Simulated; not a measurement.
# Cost against accuracy in the optics of HfS2

Settings are changed, step by step, from a base run on HfS2.

Method: DFT, LDA, plane-wave PAW, default files, scalar-relativistic, independent-particle optical response without local fields.

## (1) The structure

The structure is trigonal, space group P-3m1 (No. 164). The conventional cell has a = 3.640 Å, b = 3.640 Å, c = 6.056 Å, α = 90.00°, β = 90.00°, γ = 120.00°. Nearest to Hf lie 6 S at 2.54 Å. Nearest to S lie 3 Hf at 2.54 Å. Farther neighbours and most contacts between anions are not listed.

## (2) Spectrum

With the density converged, the vertical transitions are summed over the zone.

The input, input.yaml:

```yaml
crystal:
  lattice:
    - [3.63966418, 0.0, 0.0]
    - [-1.81983209, 3.1520416411, 0.0]
    - [0.0, 0.0, 6.05556247]
  atoms:
    - { symbol: Hf, position: [0.0, 0.0, 0.0] }
    - { symbol: S, position: [0.3333333333, 0.6666666667, 0.23604795] }
    - { symbol: S, position: [0.6666666667, 0.3333333333, 0.76395205] }
kpoints:
  mp_grid: { grid: [8, 8, 4] }
scf:
  occupations: { method: fixed }
hamiltonian:
  xc: lda
  pseudopotentials: { kind: paw }
output:
  optics:
    e_range: [0, 14]
    de: 0.05
    sigma: 0.1
    nscf_kmesh: { grid: [9, 9, 4] }
    bands: { spectra_wanted_up_to: 14 }
```

Command:

```
$ dft run input.yaml --threads 4 --pin off --max-ram 8192MiB --backend cpu --events-out ev --progress --plain --runs-dir out
```

Numbers of over 12 decimals in the logs are rounded to 6 here.

What it wrote:

```text
[...]
Crystal: 3 atoms, lattice volume = 69.472 Å³
Basis set: ecut = 420 eV, 1317 PW (Γ)
Bands: 23, of which v1, the nominal top of the filled ones, is band 19 counted from 1 (18 counted from 0)
[...]
Space group: P-3m1 (ITA 164), of the structure as read, at distance tolerance 4.1e-5 Å
k-points: 35 of 256
[...]
preconditioner: auto → Resta (q_TF=auto, 2.467 Å⁻¹)  ε∞=5.4  [insulator: Δε(μ)=0.898 eV  Ē_g=11.617 eV  n_scr=22 (ndim 8)  ℏωp=24.4 eV  f_vac=0.109  ε∞_Penn≈5.4]
[...]
SCF 1 converged in 11 iterations: F = -17220.613748 eV  dr2 = 5.92e-13
[...]
SCF converged after 11 iterations
Free energy (F): -17220.613748 eV
[...]
Fermi energy:    8.193226 eV
[...]
(head of the table of spectra)
# eps_inf(xx yy zz) = 11.401231 11.401231 7.581412
# eps_inf_bands = all
# eps_inf_summed_bands(xx yy zz) = 11.359789 11.359789 7.538341
# eps_inf_completed(xx yy zz) = 11.401231 11.401231 7.581412
# k_sum = mesh_cells
# eps2_relative_error = 0.0011
# eps_inf_relative_error = 0.0039
# f_sum_n_eff(xx yy zz) = 21.212645 21.212645 21.134083 of n_electrons = 38.000000
# f_sum_n_eff_momentum_only(xx yy zz) = 23.124754 23.124754 23.091453
# n_bands = 42
# n_bands_set_by = photon_energy
# valid_up_to_ev = 20.030700
# loss_band_truncation_warned_of = loss_summed_bands_xx loss_summed_bands_yy
# evaluated_top_ev = 84.800000
# all_electron_strengths = true
# band_completion = completed
# lanczos_steps = 6
# wanted_up_to_ev = 14.000000
# change_inside_cells = 0.0001 (estimated)
```

Run time: 77 s. Hardware: 4 threads of Intel Xeon at 2.50GHz (Skylake/Cascade Lake), shared host; peak memory 0.94 GiB; 4.9 min of CPU time.

This step gave:

| Property | Result |
| --- | --- |
| electronic dielectric constant ε∞, mean over x, y and z (by symmetry where fewer were run) | 10.13 |
| absorption onset, first axis (α over 10⁴ cm⁻¹, or the direct gap if that lies higher) | 1.827 eV |
| main peak of Im epsilon, first axis | 2.475 eV |
| photocurrent from vertical transitions in a film 500 nm thick on a perfect mirror (two passes), AM1.5G, no front reflection, all carriers collected | 18.90 mA/cm² |
| least direct gap on the mesh | 1.827 eV |
| bands summed | 42 |
| spectra valid up to | 20.03 eV |
| program's estimate of the k-sum error in Im epsilon | 0.11 % |
| electrons in the f-sum | 21.21 |

The Im ε has structure finer than the step of the table below, so its rows give means over 0.5 eV, whole bins alone (the curve runs from 0 to 14 eV). Peaks (eV: height): E ∥ x or y 2.45: 30.8, 6.10: 10.9; E ∥ z 2.05: 6.17, 5.90: 8.49, 8.45: 8.98, 13.45: 3.25.

Table of Im ε by photon energy; means over each step:

```
photon energy (eV)  E ∥ x or y  E ∥ z
               1.0           0      0
               1.5      0.0545  0.135
               2.0        8.36   4.90
               2.5        25.0   4.53
               3.0        9.29   4.03
               3.5        3.90   3.64
               4.0        3.26   3.56
               4.5        4.83   3.14
               5.0        6.92   4.82
               5.5        9.73   6.89
               6.0        9.91   8.17
               6.5        8.99   6.97
               7.0        7.40   7.42
               7.5        5.07   7.37
               8.0        4.95   7.48
               8.5        4.28   8.30
               9.0        3.67   6.47
               9.5        3.72   4.27
              10.0        3.46   2.41
              10.5        2.47   2.22
              11.0        1.74   2.07
              11.5        1.78   1.76
              12.0        1.95   1.87
              12.5        2.00   2.13
              13.0        2.05   2.30
              13.5        1.87   2.88
```

## (3) Scissors of 0.4 eV

The gap is opened by hand; the transitions move up and the static response falls.

input.yaml: that of step 2 with these lines changed.

```diff
@@ -21,2 +21,3 @@
     sigma: 0.1
+    scissors: 0.4
     nscf_kmesh: { grid: [9, 9, 4] }
```

What it wrote:

```text
[...]
Crystal: 3 atoms, lattice volume = 69.472 Å³
Basis set: ecut = 420 eV, 1317 PW (Γ)
Bands: 23, of which v1, the nominal top of the filled ones, is band 19 counted from 1 (18 counted from 0)
[...]
k-points: 35 of 256
[...]
SCF 1 converged in 11 iterations: F = -17220.613748 eV  dr2 = 5.92e-13
[...]
SCF converged after 11 iterations
Free energy (F): -17220.613748 eV
[...]
Fermi energy:    8.193226 eV
[...]
(head of the table of spectra)
# eps_inf(xx yy zz) = 10.331080 10.331080 7.042293
# eps_inf_bands = all
# eps_inf_summed_bands(xx yy zz) = 10.289947 10.289947 6.999556
# eps_inf_completed(xx yy zz) = 10.331080 10.331080 7.042293
# k_sum = mesh_cells
# eps2_relative_error = 0.0011
# eps_inf_relative_error = 0.0039
# f_sum_n_eff(xx yy zz) = 21.212645 21.212645 21.134083 of n_electrons = 38.000000
# f_sum_n_eff_momentum_only(xx yy zz) = 23.124754 23.124754 23.091453
# n_bands = 42
# n_bands_set_by = photon_energy
# valid_up_to_ev = 20.430700
# loss_band_truncation_warned_of = loss_summed_bands_xx loss_summed_bands_yy
# evaluated_top_ev = 85.200000
# all_electron_strengths = true
# band_completion = completed
# lanczos_steps = 6
# wanted_up_to_ev = 14.000000
# change_inside_cells = 0.0001 (estimated)
```

Wall time 84 s (4 threads); peak memory 0.93 GiB; 5.4 min of CPU time.

Read-outs, printed or worked out from the files:

- electronic dielectric constant ε∞, mean over x, y and z (by symmetry where fewer were run): 9.235
- absorption onset, first axis (α over 10⁴ cm⁻¹, or the direct gap if that lies higher): 2.227 eV
- main peak of Im epsilon, first axis: 2.875 eV
- photocurrent from vertical transitions in a film 500 nm thick on a perfect mirror (two passes), AM1.5G, no front reflection, all carriers collected: 10.15 mA/cm²
- least direct gap on the mesh: 2.227 eV
- spectra valid up to: 20.43 eV

The Im ε, E ∥ x or y has structure finer than the step of the table below, so its rows give means over 0.5 eV, whole bins alone (the curve runs from 0 to 14 eV). Peaks (eV: height): base run 2.45: 30.8, 6.10: 10.9; scissors of 0.4 eV 2.85: 30.8, 6.50: 10.9.

The runs together, line E ∥ x or y. Table of Im ε, E ∥ x or y by photon energy; means over each step:

```
photon energy (eV)  base run  scissors of 0.4 eV
               1.0         0                   0
               1.5    0.0545                   0
               2.0      8.36               0.337
               2.5      25.0                12.5
               3.0      9.29                23.4
               3.5      3.90                7.57
               4.0      3.26                3.51
               4.5      4.83                3.56
               5.0      6.92                4.89
               5.5      9.73                7.78
               6.0      9.91                9.72
               6.5      8.99               10.00
               7.0      7.40                8.74
               7.5      5.07                6.95
               8.0      4.95                4.76
               8.5      4.28                5.02
               9.0      3.67                4.09
               9.5      3.72                3.65
              10.0      3.46                3.74
              10.5      2.47                3.25
              11.0      1.74                2.32
              11.5      1.78                1.67
              12.0      1.95                1.82
              12.5      2.00                2.01
              13.0      2.05                1.99
              13.5      1.87                2.04
```

ε∞ goes from 10.1 to 9.23, the least direct gap goes from 1.83 to 2.23 eV, the onset goes from 1.83 to 2.23 eV and the main peak goes from 2.47 to 2.87 eV, at about the same cost.

## (4) Scissors of 0.8 eV

input.yaml: that of step 3 with these lines changed.

```diff
@@ -21,3 +21,3 @@
     sigma: 0.1
-    scissors: 0.4
+    scissors: 0.8
     nscf_kmesh: { grid: [9, 9, 4] }
```

What it wrote:

```text
[...]
Crystal: 3 atoms, lattice volume = 69.472 Å³
Basis set: ecut = 420 eV, 1317 PW (Γ)
Bands: 23, of which v1, the nominal top of the filled ones, is band 19 counted from 1 (18 counted from 0)
[...]
k-points: 35 of 256
[...]
SCF 1 converged in 11 iterations: F = -17220.613748 eV  dr2 = 5.92e-13
[...]
SCF converged after 11 iterations
Free energy (F): -17220.613748 eV
[...]
Fermi energy:    8.193226 eV
[...]
(head of the table of spectra)
# eps_inf(xx yy zz) = 9.491103 9.491103 6.605484
# eps_inf_bands = all
# eps_inf_summed_bands(xx yy zz) = 9.448795 9.448795 6.561215
# eps_inf_completed(xx yy zz) = 9.491103 9.491103 6.605484
# k_sum = mesh_cells
# eps2_relative_error = 0.0011
# eps_inf_relative_error = 0.0038
# f_sum_n_eff(xx yy zz) = 21.132155 21.132155 21.047803 of n_electrons = 38.000000
# f_sum_n_eff_momentum_only(xx yy zz) = 23.023879 23.023879 22.998569
# n_bands = 41
# n_bands_set_by = photon_energy
# valid_up_to_ev = 20.075167
# loss_band_truncation_warned_of = loss_summed_bands_xx loss_summed_bands_yy loss_summed_bands_zz
# evaluated_top_ev = 84.800000
# all_electron_strengths = true
# band_completion = completed
# lanczos_steps = 7
# wanted_up_to_ev = 14.000000
# change_inside_cells = 0.0002 (estimated)
```

The job ended after 87 s (4 threads; peak memory 0.93 GiB; 5.6 min of CPU time).

Numbers from this step:

| Property | Result |
| --- | --- |
| electronic dielectric constant ε∞, mean over x, y and z (by symmetry where fewer were run) | 8.529 |
| absorption onset, first axis (α over 10⁴ cm⁻¹, or the direct gap if that lies higher) | 2.627 eV |
| main peak of Im epsilon, first axis | 3.275 eV |
| photocurrent from vertical transitions in a film 500 nm thick on a perfect mirror (two passes), AM1.5G, no front reflection, all carriers collected | 4.744 mA/cm² |
| least direct gap on the mesh | 2.627 eV |
| bands summed | 41 |
| spectra valid up to | 20.08 eV |
| electrons in the f-sum | 21.13 |

The runs together, line E ∥ x or y. Im ε, E ∥ x or y against photon energy; read off at these points:

```
photon energy (eV)  base run  scissors of 0.8 eV
             1.500    9.8e-5                   0
             1.750     0.554                   0
             2.000      8.28                   0
             2.250      18.6                   0
             2.450      30.8              0.0548
             2.500      30.8               0.201
             2.750      15.5                6.55
             3.000      8.80                16.0
             3.250      5.46                30.8
             3.500      3.71                18.4
             3.750      3.08                9.74
             4.000      3.15                5.97
             4.250      4.08                3.98
             4.500      5.68                3.12
             4.750      4.32                3.10
             5.000      7.33                3.70
             5.250      8.78                5.73
             5.500      10.4                4.05
             5.750      8.98                6.63
             6.000      10.1                8.48
             6.100      10.9                9.10
             6.250      9.74                10.0
             6.500      9.15                9.23
             6.750      8.23                9.68
             6.900      8.09                10.9
             7.000      7.50                10.2
             7.250      6.28                9.33
             7.500      4.90                8.33
             7.750      4.40                7.86
             8.000      5.31                6.46
             8.250      4.92                5.04
             8.500      4.36                4.49
             8.750      3.76                5.05
             9.000      3.70                5.11
             9.250      3.62                4.51
             9.500      3.69                3.75
             9.750      3.82                3.76
            10.000      3.50                3.53
            10.250      2.86                3.69
            10.500      2.48                3.79
            10.750      2.09                3.58
            11.000      1.68                3.02
            11.250      1.61                2.53
            11.500      1.81                2.19
            11.750      1.87                1.73
            12.000      1.89                1.61
            12.250      2.19                1.74
            12.500      1.88                1.88
            12.750      2.11                1.82
            13.000      2.01                2.19
            13.250      2.06                1.90
            13.500      1.84                2.08
            13.750      1.78                2.01
            14.000      1.68                2.07
```

ε∞ goes from 10.1 to 8.53, the least direct gap goes from 1.83 to 2.63 eV, the onset goes from 1.83 to 2.63 eV and the main peak goes from 2.47 to 3.27 eV, at about the same cost.

## (5) Scissors of 1.2 eV

A scissors shift moves all empty bands up rigidly, as a cheap stand-in for the quasiparticle correction.

input.yaml: that of step 4 with these lines changed.

```diff
@@ -21,3 +21,3 @@
     sigma: 0.1
-    scissors: 0.8
+    scissors: 1.2
     nscf_kmesh: { grid: [9, 9, 4] }
```

What it wrote:

```text
[...]
Crystal: 3 atoms, lattice volume = 69.472 Å³
Basis set: ecut = 420 eV, 1317 PW (Γ)
Bands: 23, of which v1, the nominal top of the filled ones, is band 19 counted from 1 (18 counted from 0)
[...]
k-points: 35 of 256
[...]
SCF 1 converged in 11 iterations: F = -17220.613748 eV  dr2 = 5.92e-13
[...]
SCF converged after 11 iterations
Free energy (F): -17220.613748 eV
[...]
Fermi energy:    8.193226 eV
[...]
(head of the table of spectra)
# eps_inf(xx yy zz) = 8.809769 8.809769 6.240513
# eps_inf_bands = all
# eps_inf_summed_bands(xx yy zz) = 8.765974 8.765974 6.194621
# eps_inf_completed(xx yy zz) = 8.809769 8.809769 6.240513
# k_sum = mesh_cells
# eps2_relative_error = 0.0011
# eps_inf_relative_error = 0.0039
# f_sum_n_eff(xx yy zz) = 21.039759 21.039759 20.948180 of n_electrons = 38.000000
# f_sum_n_eff_momentum_only(xx yy zz) = 22.896429 22.896429 22.873337
# n_bands = 40
# n_bands_set_by = photon_energy
# valid_up_to_ev = 20.318332
[...]
# evaluated_top_ev = 84.850000
# all_electron_strengths = true
# band_completion = completed
# lanczos_steps = 7
# wanted_up_to_ev = 14.000000
# change_inside_cells = 0.0001 (estimated)
```

Wall time 76 s (4 threads); peak memory 0.96 GiB.

This step gave:

```
electronic dielectric constant ε∞, mean over x, y and z (by symmetry where fewer were run)                                                          : 7.953
absorption onset, first axis (α over 10⁴ cm⁻¹, or the direct gap if that lies higher)                                                               : 3.027 eV
main peak of Im epsilon, first axis                                                                                                                 : 3.675 eV
photocurrent from vertical transitions in a film 500 nm thick on a perfect mirror (two passes), AM1.5G, no front reflection, all carriers collected : 1.719 mA/cm²
least direct gap on the mesh                                                                                                                        : 3.027 eV
bands summed                                                                                                                                        : 40
spectra valid up to                                                                                                                                 : 20.32 eV
electrons in the f-sum                                                                                                                              : 21.04
```

The Im ε, E ∥ x or y has structure finer than the step of the table below, so its rows give means over 0.5 eV, whole bins alone (the curve runs from 0 to 14 eV). Peaks (eV: height): base run 2.45: 30.8, 6.10: 10.9; scissors of 1.2 eV 3.65: 30.8, 7.30: 10.9.

The runs together, line E ∥ x or y. Im ε, E ∥ x or y against photon energy; means over each step:

```
photon energy (eV)  base run  scissors of 1.2 eV
               1.0         0                   0
               1.5    0.0545                   0
               2.0      8.36                   0
               2.5      25.0              7.3e-5
               3.0      9.29                2.89
               3.5      3.90                21.7
               4.0      3.26                15.5
               4.5      4.83                5.25
               5.0      6.92                3.15
               5.5      9.73                4.50
               6.0      9.91                5.34
               6.5      8.99                9.14
               7.0      7.40                9.62
               7.5      5.07                9.78
               8.0      4.95                8.15
               8.5      4.28                5.88
               9.0      3.67                4.71
               9.5      3.72                4.81
              10.0      3.46                3.80
              10.5      2.47                3.63
              11.0      1.74                3.70
              11.5      1.78                2.83
              12.0      1.95                2.01
              12.5      2.00                1.67
              13.0      2.05                1.86
              13.5      1.87                2.04
```

ε∞ goes from 10.1 to 7.95, the least direct gap goes from 1.83 to 3.03 eV, the onset goes from 1.83 to 3.03 eV and the main peak goes from 2.47 to 3.67 eV, at about the same cost.

(Continued in part 2 of 2.)

[Logs are printed without paths, hosts, clocks, repeated set-up lines and the standing remarks that a program may print on its own settings, such as how far it seeks lower states.]

[Hosts, paths, dates, database ids (printed as entryN), source tags and the programs' standing remarks are cut or masked in the printed files.]
